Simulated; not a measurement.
# Bands by layer and vacuum level of monolayer T-HfS2, strain +2 %, part 2 of 2

How far below the vacuum do the levels of monolayer T-HfS2, strain +2 % lie, and where along the normal do they sit? Spin–orbit coupling is left out of the bands unless a step names it.

DFT, PBEsol, plane-wave PAW, scalar-relativistic; PAW set soft_1.

So far, gap on the k-mesh (eV): step 2 (relaxing the atoms) 1.49.

### Step 3. Layer-resolved bands, DOS and potential (continued)

A(k,E), middle over k along the path and E. Zero: valence-band maximum.

Ten even steps from '_' (0.01 eV⁻¹) to '@' (1.40 eV⁻¹), each cell a mean:
```
__....::::::--++==--::......::--::----..____________________
______............______________........................____
++++++++++++==--..______________..::--++##@@@@@@@@%%##++++++
******++--::....::::..______..::--==++++==========++********
------========--::::::::::::::--==--....____________..::----
::::::::::--==++****##**++****==::..______________..::--::::
________________....::--====::::::::::::::::....::::..______
__________________________________________......____________
____________________________________________________________
________________..................__________________________
________......__..::::::....::::..........__________________
........______......__________..__........::::::::::........
====--::..........______________..______..........::::--====
......::----::....................::------------------::....
..........::::::--====++++++====--::::::::::::::......::....
----::::----==++==--::::..::::--====--::..__________....::--
............____....::::::::::........::..____________......
__________________________________________............______
____________________________________________________________
____________________________________________________________
____________________________________________________________
____________________________________________________________
```
Columns: k along the path (Å⁻¹) from 0 to 2.67; rows upwards: E (eV) from -6.96 to 5.34.

Peaks of A(k,E) at the labelled points: for each region the eleven nearest the zero at most, each over 6 % of that point's highest, and the highest may be left out; weight and spread sum the levels within three half widths or 0.3 eV, so near peaks share levels. Peaks of the spectral function, the first 40 of 50 rows:

```csv
point,weight on,E (eV),A (1/eV),weight near the peak,rms spread of levels (eV)
K,total,-3.34,3.625,3,0.172
K,total,-1.62,4.797,3,0.019
K,total,2.58,1.723,1,0
K,total,3.66,3.268,2,0
K,top,-3.34,1.02,0.863,0.175
K,top,-1.62,1.514,0.951,0.02
K,top,2.58,0.216,0.123,0
K,top,3.66,0.408,0.248,0
K,middle,-3.34,0.722,0.559,0.161
K,middle,-1.62,0.982,0.609,0.012
K,middle,2.58,0.869,0.504,0
K,middle,3.66,1.815,1.117,0
Γ,total,-3.78,1.727,1,0
Γ,total,-2.76,3.275,2,0
Γ,total,-0.6,1.966,3,0.29
Γ,total,0,3.403,2,0
Γ,total,2.02,3.321,2,0
Γ,total,2.94,1.794,1,0
Γ,top,-3.78,0.451,0.264,0
Γ,top,-2.76,0.69,0.417,0
Γ,top,-0.6,0.584,1.028,0.275
Γ,top,0,1.238,0.743,0
Γ,top,2.02,0.364,0.203,0
Γ,top,2.94,0.453,0.264,0
Γ,middle,-3.78,0.614,0.359,0
Γ,middle,-2.76,1.083,0.664,0
Γ,middle,-0.62,0.346,0.191,0
Γ,middle,-0.02,0.25,0.313,0.3
Γ,middle,2.02,1.63,1.01,0
Γ,middle,2.94,0.382,0.188,0
M,total,-4.62,1.649,1,0
M,total,-2.84,1.989,2,0.241
M,total,-2.36,2.325,3,0.34
M,total,-2.06,2.251,2,0.174
M,total,-1.1,3.288,2,0.023
M,total,1.5,1.656,1,0
M,total,3.84,3.038,2,0.051
M,top,-4.62,0.448,0.271,0
M,top,-2.84,0.639,0.607,0.24
M,top,-2.36,0.655,0.884,0.347
```

The DOS has structure finer than the step of the table below, so its rows give means over 0.5 eV, whole bins alone (the curve runs from -14.4 to 5.97 eV). Peaks (eV: height): total -11.83: 55.2; Hf 4f -11.83: 53.4; S 3p -3.13: 3.78, -2.33: 3.23, -1.03: 3.56, -0.23: 2.35; S 3s -11.93: 2.01, -11.13: 5.52; Hf 5d -2.43: 1.49, 2.27: 2.15, 3.87: 4.96, 5.57: 1.74.

* holds the states left over by the projection beside any projected weight of its own. DOS against E, zero at the valence-band maximum; means over each step; values in states/eV/cell:

```csv
E (eV),total,Hf 4f,S 3p,S 3s,Hf 5d,Hf 6s,Hf 6p*
-13.5,0,0,0,0,0,0,0
-13.0,0.0223,8.8e-5,3.9e-4,0.0131,1.9e-4,0.00854,2.0e-5
-12.5,0.698,0.0405,0.0130,0.413,0.00627,0.221,0.00262
-12.0,22.0,20.3,0.0511,1.28,0.118,0.199,0.0158
-11.5,9.54,7.01,0.0362,1.88,0.436,0.158,0.0161
-11.0,3.72,0.564,0.0213,2.72,0.353,0.0296,0.0349
-10.5,0.00557,8.6e-4,4.7e-5,0.00441,1.6e-4,1.9e-5,7.2e-5
-10.0,0,0,0,0,0,0,0
-9.5,0,0,0,0,0,0,0
-9.0,0,0,0,0,0,0,0
-8.5,0,0,0,0,0,0,0
-8.0,0,0,0,0,0,0,0
-7.5,0,0,0,0,0,0,0
-7.0,0,0,0,0,0,0,0
-6.5,0,0,0,0,0,0,0
-6.0,0,0,0,0,0,0,0
-5.5,0,0,0,0,0,0,0
-5.0,0.0108,0,0.00626,1.5e-4,0.00258,0.00165,1.2e-4
-4.5,0.779,2.6e-4,0.463,0.0161,0.176,0.115,0.00973
-4.0,1.53,0.00128,0.957,0.0577,0.290,0.207,0.0190
-3.5,2.64,0.00166,1.73,0.143,0.611,0.114,0.0403
-3.0,3.49,0.00131,2.55,0.0575,0.729,0.0690,0.0772
-2.5,3.68,0.00258,2.40,0.0299,1.16,0.0344,0.0449
-2.0,3.89,0.00395,2.87,0.0956,0.814,0.0325,0.0697
-1.5,2.31,0.00446,1.87,0.0635,0.310,0.0151,0.0465
-1.0,2.86,0.00737,2.53,0.0334,0.228,0.00962,0.0562
-0.5,2.14,0.00687,1.98,0.0150,0.105,0.00495,0.0278
0.0,0.684,0.00250,0.660,7.7e-4,0.0118,1.8e-4,0.00811
0.5,5.5e-4,0,5.4e-4,0,0,0,8.1e-6
1.0,9.9e-4,0,1.9e-4,3.2e-5,6.8e-4,4.6e-5,3.4e-5
1.5,0.697,9.6e-5,0.137,0.0190,0.484,0.0298,0.0276
2.0,1.99,6.0e-4,0.327,0.0320,1.49,0.0544,0.0823
2.5,1.89,8.6e-4,0.300,0.00836,1.48,0.0250,0.0723
3.0,1.27,8.0e-4,0.300,0.00658,0.887,0.0133,0.0606
3.5,3.00,0.00125,0.540,0.00675,2.28,0.0681,0.109
4.0,3.15,6.8e-4,0.339,0.00661,2.61,0.112,0.0831
4.5,0.0136,0,0.00255,4.5e-4,0.00908,2.1e-4,0.00128
5.0,1.41,1.7e-4,0.330,0.0963,0.699,0.00703,0.277
5.5,2.96,2.9e-4,0.756,0.162,1.35,0.0685,0.626
```

Sums over each group's atoms; a table of it gives point samples, which can step over narrow peaks. The DOS of the group by E, zero at the valence-band maximum; values in states/eV:

```csv
E (eV),layer 2: Hf 4f,layer 1: S 3p,layer 3: S 3p,layer 2: Hf 5d,layer 1: S 3s,layer 3: S 3s,layer 2: Hf 6s
-14,0,0,0,0,0,0,0
-13,0,6.5e-6,6.5e-6,6.8e-6,2.2e-4,2.2e-4,3.0e-4
-12,17.1,0.0272,0.0272,0.147,0.842,0.842,0.202
-11,0.593,0.0123,0.0123,0.285,1.44,1.44,0.0251
-10,0,0,0,0,0,0,0
-9,0,0,0,0,0,0,0
-8,0,0,0,0,0,0,0
-7,0,0,0,0,0,0,0
-6,0,0,0,0,0,0,0
-5,0,5.4e-5,5.4e-5,4.5e-5,0,0,2.8e-5
-4,0.00130,0.483,0.483,0.277,0.0235,0.0235,0.222
-3,0.00133,1.31,1.31,0.646,0.0254,0.0254,0.0702
-2,0.00387,1.51,1.51,0.839,0.0514,0.0514,0.0362
-1,0.00908,1.55,1.55,0.287,0.0201,0.0201,0.00985
0,0.00146,0.180,0.180,0.00565,1.3e-4,1.3e-4,5.2e-5
1,0,0,0,0,0,0,0
2,4.8e-4,0.129,0.129,1.38,0.0156,0.0156,0.0542
3,4.8e-4,0.101,0.101,0.555,0.00401,0.00401,0.0156
4,6.9e-4,0.179,0.179,2.59,0.00241,0.00241,0.107
5,2.0e-4,0.201,0.201,0.880,0.0669,0.0669,0.00841
```

This run's widths, added to any smearing of the DOS itself: Gaussian 0.15 eV, Lorentzian 0.05 eV. Intensity against binding energy, zero at the valence-band maximum; values in % of the maximum within 13 eV:

```csv
binding energy (eV),21.2 eV,100 eV,400 eV,1486.7 eV,9251.7 eV
-1,0.243,0.0190,0.00355,0.00380,0.0114
0,6.56,0.610,0.0640,0.0553,0.143
1,48.7,3.80,0.391,0.399,1.57
2,74.8,4.10,0.429,0.611,3.50
3,64.4,3.59,0.370,0.515,2.98
4,25.9,1.41,0.155,0.236,1.87
5,0.658,0.0401,0.00986,0.0120,0.0501
6,0.177,0.0189,0.00970,0.0104,0.0218
7,0.0947,0.0190,0.0133,0.0138,0.0227
8,0.0604,0.0257,0.0207,0.0213,0.0318
9,0.0422,0.0443,0.0380,0.0391,0.0572
10,0.0312,0.110,0.0943,0.0975,0.153
11,-,5.45,2.50,3.13,14.0
12,-,45.3,44.3,44.5,48.3
13,-,0.241,0.220,0.224,0.316
14,-,0.0666,0.0621,0.0630,0.0794
```

Maxima picked by a test of local sharpness, so broad peaks and shoulders can be missing; peaks within 0.45 eV of a curve's cut are left out. Valence peaks, by row:

```csv
photon energy (eV),binding energy (eV),height (% of the maximum within 13 eV),main shell,its share (%)
21.2,3.208,91.08,Hf 5d,52.83
21.2,2.408,100,Hf 5d,62.05
21.2,1.058,51.22,S 3p,75.57
21.2,0.5578,31.83,S 3p,78.32
100,11.81,100,Hf 4f,98.4
100,11.16,8.274,S 3s,61.08
100,3.158,4.764,S 3p,91.01
100,1.058,4.028,S 3p,96.21
400,11.81,100,Hf 4f,99.76
1487,11.81,100,Hf 4f,99.47
1487,11.16,4.811,Hf 4f,62.61
9252,11.81,100,Hf 4f,94.28
9252,11.16,21.66,S 3s,76.75
9252,3.208,4.523,Hf 5d,68.44
9252,2.408,4.907,Hf 5d,81.35
```

From the valence-band maximum. The planar mean, electrostatic potential by z:

```csv
z (Å),"planar mean, electrostatic potential (eV)"
0,6.52
1,6.52
2,6.52
3,6.52
4,6.52
5,6.51
6,6.23
7,-0.196
8,-6.19
9,-7.80
10,-6.09
11,1.90
12,6.33
13,6.52
14,6.52
15,6.52
16,6.52
17,6.52
```

The intensity has structure finer than the step of the table below, so its rows give means over 1 eV, whole bins alone (the curve runs from -14.4 to 1.47 eV). Peaks (eV: height): S K-beta -2.1: 100.0; S K-beta, E along x -2.5: 104; S K-beta, E along y -2.5: 104; S K-beta, E along z -1.9: 104; S L2,3 -11.2: 99.7.

Shapes are the site's partial DOS without matrix elements, which overweights lines from ligand s bands. Table of intensity by emission energy less the core level's binding energy, zero at the valence-band maximum; means over each step; values in % of the unpolarised maximum:

```csv
emission energy less the core level's binding energy (eV),S K-beta,"S K-beta, E along x","S K-beta, E along y","S K-beta, E along z","S L2,3",Hf L-beta5
-13,0.673,0.537,0.537,0.945,7.11,21.6
-12,1.58,1.30,1.30,2.13,53.3,27.8
-11,1.29,1.16,1.16,1.56,72.3,30.1
-10,0.802,0.789,0.789,0.828,4.13,28.2
-9,0.921,0.946,0.946,0.873,0.246,26.2
-8,1.28,1.33,1.33,1.17,0.113,27.5
-7,1.99,2.11,2.11,1.75,0.0696,33.2
-6,3.85,4.22,4.22,3.11,0.0559,44.4
-5,13.6,15.9,15.9,8.90,0.324,62.0
-4,47.0,51.4,51.4,38.2,2.92,83.2
-3,87.1,95.0,95.0,71.4,3.16,97.8
-2,97.5,97.2,97.2,98.3,2.97,95.3
-1,83.9,77.4,77.4,96.9,1.62,77.4
0,40.8,31.7,31.7,59.0,0.252,55.6
```

Sums over each group's atoms; left-over states aren't shared out by site. Site centres, by row:

```csv
group,element,shell,occupied states,centre of occupied part (eV),centre up to the window's top (eV)
layer 1,S,3s,1.707,-10.81,-10
layer 1,S,3p,4.534,-2.16,-1.18
layer 2,Hf,6s,0.6097,-7.836,-5.028
layer 2,Hf,5d,2.675,-4.106,1.205
layer 2,Hf,4f,14,-11.8,-11.8
layer 3,S,3s,1.707,-10.81,-10
layer 3,S,3p,4.534,-2.16,-1.18
```

Window up to 6.0 eV. Shell moments, by row:

```csv
element,shell,occupied states an atom,centre of occupied part (eV),rms width of occupied part (eV),centre up to the window's top (eV),rms width up to the window's top (eV)
S,3s,1.707,-10.81,2.368,-10,4.164
S,3p,4.534,-2.16,1.382,-1.18,2.654
Hf,6s,0.6097,-7.836,4.292,-5.028,6.227
Hf,6p*,0.2346,-3.579,3.419,2.865,4.03
Hf,5d,2.675,-4.106,3.406,1.205,4.17
Hf,4f,14,-11.8,0.3838,-11.8,0.4322
```

Shapes are the site's partial DOS without matrix elements, which overweights lines from ligand s bands. Emission peaks, by row:

```csv
line,energy (eV),height (%)
S K-beta,-2.158,100
"S K-beta, E along x",-2.558,103.9
"S K-beta, E along y",-2.558,103.9
"S K-beta, E along z",-1.908,104.3
"S K-beta, E along z",-0.8078,98.61
"S L2,3",-11.26,100
Hf L-beta5,-2.608,100
```

Recipe: projected DOS times atomic cross section and asymmetry factor (linear light, 54.7° from the polarisation), occupied states only, Fermi edge at 20 K, a Lorentzian width of 0.05 eV growing by 0 eV per eV of binding energy, and a resolution of 0.15 eV. Each atom is damped by exp[−depth/(λ cos θ)], θ = 75° from the normal, λ from the universal curve. Curves are cut 10 eV under the photon energy, above any shell that the free atom's threshold puts out of reach, or at the lower edge of the window: 10.1 eV at 21.2 eV, 14.5 eV at 100 eV, 14.5 eV at 400 eV, 14.5 eV at 1486.7 eV and 14.5 eV at 9251.7 eV. A star in tables and legends marks shells that hold the states left over by the projection (0.5 % of the filled ones), a stand-in for orbitals that the files don't project on. Matrix elements of the solid and inelastic losses aren't modelled, nor non-dipole terms, which matter above 3 keV.

Share of each shell in the spectrum's area (%), by photon energy:

```csv
shell,21.2 eV,100 eV,400 eV,1486.7 eV,9251.7 eV
S 3s,0.0,7.6,1.5,3.1,22.2
S 3p,53.0,22.2,2.9,2.1,2.9
Hf 6s,0.0,0.1,0.0,0.1,3.0
Hf 5d,46.8,1.5,0.4,2.4,13.4
Hf 4f,0.0,68.6,95.2,92.2,58.2
```

Regions along c: top from 10.0 to 14.3 Å, middle from 8.3 to 9.5 Å.

States with weight above 0.08 nearest the zero at K of the zone, within the window kept, -4.6 to 5.4 eV (levels that the program groups as degenerate share a row):

```csv
E (eV),"weight, total","weight, top","weight, middle"
-3.69,1.00,0.31,0.15
-3.32,2.00,0.56,0.41
-1.62,2.00,0.56,0.55
-1.58,1.00,0.39,0.06
2.58,1.00,0.12,0.50
3.67,2.00,0.25,1.12
```

States with weight above 0.08 nearest the zero at Γ of the zone, within the window kept, -4.6 to 5.4 eV (levels that the program groups as degenerate share a row):

```csv
E (eV),"weight, total","weight, top","weight, middle"
-3.79,1.00,0.26,0.36
-2.75,2.00,0.42,0.66
-0.61,1.00,0.29,0.19
0.00,2.00,0.74,0.12
2.02,2.00,0.20,1.01
2.95,1.00,0.26,0.19
```

States with weight above 0.08 nearest the zero at M of the zone, within the window kept, -4.6 to 5.4 eV (levels that the program groups as degenerate share a row):

```csv
E (eV),"weight, total","weight, top","weight, middle"
-4.62,1.00,0.27,0.23
-2.85,1.00,0.33,0.16
-2.37,1.00,0.28,0.18
-2.02,1.00,0.28,0.29
-1.11,1.00,0.33,0.12
-1.06,1.00,0.32,0.20
1.50,1.00,0.22,0.29
3.79,1.00,0.06,0.66
3.89,1.00,0.03,0.79
```

The largest force component on a free atom is 0.068 eV/Å. The relaxation held a dispersion term that this run leaves out, so the two needn't agree; the term doesn't enter the levels.

### Step 4. Results

```json
{"ionisation potential": "6.52 eV", "electron affinity (Kohn–Sham)": "5.03 eV"}
```

In words: The valence top of monolayer T-HfS2, strain +2 % lies 6.52 eV below the vacuum and the lowest empty level 5.03 eV. The gap on the path is indirect, from Γ to M. At 21.2 eV the valence spectrum has its highest listed peaks within 9.65 eV at 0.6 eV (S 3p), 1.1 eV (S 3p), 2.4 eV (Hf 5d) and 3.2 eV (Hf 5d). At 1486.7 eV the valence spectrum has its highest listed peak within 13 eV at 11.8 eV (Hf 4f). The shell named is the one with most of the intensity, cross sections included, not always the one with most states there. In the main run, from 1486.7 eV towards hard X-rays the S 3s share grows by 19 points, as its cross section falls more slowly with photon energy than those of the shells it gains on. The structure comes from a computed Materials Project entry, not from a measurement. The strain counts from the parent's lattice, not from this functional's own. Semilocal functionals put filled localised shells such as Hf 4f too near the top of the filled states. Spin–orbit coupling is left out, which matters for the heavy atoms here. The affinity uses the Kohn–Sham gap, which is too small, so the true affinity is lower and the true ionisation potential usually higher.

What the underlying runs cost (HfS2, 3 atoms, cutoff 420 eV), all on 4 threads of Intel Xeon at 2.50GHz (Skylake/Cascade Lake), shared host:

| run | level | k-mesh | wall time |
| --- | --- | --- | --- |
| relaxation of atoms | PBEsol+D3(BJ) | 6×6×1 | 17 s |
| SCF, states at listed k-points and DOS | PBEsol | 12×12×1 | 22 s |

[Logs are printed without paths, hosts, clocks, repeated set-up lines and the standing remarks that a program may print on its own settings, such as how far it seeks lower states.]

[Hosts, paths, dates, database ids (printed as entryN), source tags and the programs' standing remarks are cut or masked in the printed files.]

[Maps of the electrostatic potential energy from the program leave out the sawtooth potential of an applied field or a dipole correction, so their vacuum need not be flat; work functions include it.]
